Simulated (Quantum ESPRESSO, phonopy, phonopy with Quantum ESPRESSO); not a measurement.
# NaI (Fm-3m): a volume series of phonon spectra

Which modes of NaI drive its thermal expansion?

Experimental results on record:
- volume expansion coefficient 135 1e-6/K near room temperature (given in “Descriptors for thermal expansion in solids”, 2017, arXiv:1701.03966)

Calculated with Quantum ESPRESSO 7.5; DFT LDA, scalar-relativistic, plane waves, GBRV ultrasoft pseudopotentials.

## (1) Starting point

The structure is cubic, space group Fm-3m (No. 225). Conventional cell: a = 6.473 Å, b = 6.473 Å, c = 6.473 Å, α = 90.00°, β = 90.00°, γ = 90.00°. Na has 6 I at 3.24 Å nearest. Nearest to I lie 6 Na at 3.24 Å. Farther neighbours and most contacts between anions are not listed.

As a file:

```cif
data_structure
_symmetry_space_group_name_H-M 'P 1'
_symmetry_Int_Tables_number 1
_cell_length_a 4.5770
_cell_length_b 4.5770
_cell_length_c 4.5770
_cell_angle_alpha 60.000
_cell_angle_beta 60.000
_cell_angle_gamma 60.000
_cell_volume 67.80
loop_
_atom_site_label
_atom_site_type_symbol
_atom_site_fract_x
_atom_site_fract_y
_atom_site_fract_z
_atom_site_occupancy
Na1 Na 0.00000 0.00000 0.00000 1
I2 I 0.50000 0.50000 0.50000 1
```

## (2) A first coarse run

Before spending time, one coarse run tells the gap and the pressure of the starting cell.

The input, probe.in:

```
&control
   calculation = 'scf'
   prefix = 'x'
   outdir = './tmp'
   pseudo_dir = './pseudo'
   tprnfor = .true.
   tstress = .true.
   verbosity = 'high'
/
&system
   ibrav = 0
   nat = 2
   ntyp = 2
   ecutwfc = 45.0
   ecutrho = 270.0
   occupations = 'smearing'
   smearing = 'gaussian'
   degauss = 0.01
/
&electrons
   conv_thr = 1.0d-07
   mixing_beta = 0.7
   electron_maxstep = 100
/
ATOMIC_SPECIES
 Na     22.9898  Na.upf
 I     126.9045  I.upf
CELL_PARAMETERS angstrom
     0.000000000    3.236400000    3.236400000
     3.236400000    0.000000000    3.236400000
     3.236400000    3.236400000    0.000000000
ATOMIC_POSITIONS crystal
 Na     0.000000000   0.000000000   0.000000000
 I      0.500000000   0.500000000   0.500000000
K_POINTS automatic
 6 6 6 0 0 0
```

Started as:

```console
> OMP_NUM_THREADS=1 mpirun -n 8 pw.x -nk 8 -in probe.in > probe.out
```

The runs that follow: finding the static equilibrium; self-consistent run; born charges and dielectric tensor; forces on a displaced cell; A displaced supercell; lattice dynamics at this volume, V/V0 1; ground state at this cell, V/V0 1.015; zone-centre response; phonons, V/V0 1.015; ground state at this cell, V/V0 0.985; lattice dynamics at this volume, V/V0 0.985; self-consistent run, V/V0 1.03; lattice dynamics at this volume, V/V0 1.03; self-consistent run, V/V0 0.97; lattice dynamics at this volume, V/V0 0.97; ground state at this cell, V/V0 1.05; phonons, V/V0 1.05; mode Grüneisen parameters; quasi-harmonic fit by phonopy. Settings of the main run: cutoff 45 Ry, 6×6×6 k-mesh, fixed occupations, 2×2×2 supercell, supercell k mesh 3×3×3, displacement 0.02 Å.

What does the calculation give for the volume expansion coefficient at 300 K and mean mode Grüneisen parameter at 300 K?

In the optical mode the centre of mass rests, so Na takes the share M(I)/(M(Na) + M(I)) = 85 % of the kinetic energy. Near room temperature NaI expands by 130 × 10⁻⁶/K in volume by LDA, with C_P = 26.2 J/(mol K) per mole of atoms and B_T = 17.4 GPa. The table stops at 300 K because beyond it the fitted volume comes within 1 % of the largest computed cell, where the fit loses its support.

- volume expansion coefficient at 300 K: 130.1 1e-6/K
- isothermal bulk modulus at 300 K: 17.4 GPa
- C_P at 300 K: 26.19 J/mol-atom/K
- Grüneisen parameter at 300 K: 1.778
- mean mode Grüneisen parameter at 300 K: 1.65

C_P at room temperature is 105 % of the classical 3R an atom. A measured volume expansion coefficient near room temperature is 135 1e-6/K (arXiv:1701.03966); the calculated 130 1e-6/K differs by -4 %. The heat-capacity-weighted Grüneisen parameter goes from 1.44 at 50 K to 1.65 at 800 K; 7 % of the modes stiffen on expansion. Weighting γ by the density of states and each mode's heat capacity at 300 K, modes below 60 cm⁻¹ give about 23 % of the sum of γC that drives the expansion, those up to 120 cm⁻¹ 14 % and the rest 63 %. Among the labelled points γ is largest for branch 4 at Γ (132 cm⁻¹, 2.5) and most negative for branch 3 at X (56.3 cm⁻¹, -0.41).

Measured cost of this study's runs, whether or not they are used above (LDA, NaI, cutoff 45 Ry), on shared hosts:

| program | run | atoms | k-mesh | supercell | hardware | runs | wall time |
| --- | --- | --- | --- | --- | --- | --- | --- |
| Quantum ESPRESSO's pw.x | SCF | 2 | 6×6×6 | – | 8 MPI ranks of Arm Neoverse N1 | 7 | 3.6 to 4.6 s each |
| Quantum ESPRESSO's pw.x | cell relaxation | 2 | 6×6×6 | – | 8 MPI ranks of Arm Neoverse N1 | 1 | 23 s |
| Quantum ESPRESSO's ph.x | phonons by linear response | 2 | 6×6×6 | – | 8 MPI ranks of Arm Neoverse N1 | 6 | 67 to 77 s each |
| Quantum ESPRESSO's pw.x | SCF | 16 in the unit cell | 3×3×3 | 2×2×2 | 4 MPI ranks of Arm Neoverse N1 | 7 | 3.2 to 4.5 min each |

Each time is that of one step. Some steps read the files of earlier runs, which need not all be listed here.

[Logs are printed without paths, hosts, clocks, repeated set-up lines and the standing remarks that a program may print on its own settings, such as how far it seeks lower states.]

[Hosts, paths, dates, database ids (printed as entryN), source tags and the programs' standing remarks are cut or masked in the printed files.]

[A step with changed settings may run another functional than the one named; its input shows which.]

[Pressures of single members of a volume series are the stress at the run's cutoff; with an incomplete basis they can lie off −dE/dV of the same runs, and they are not shown converged.]
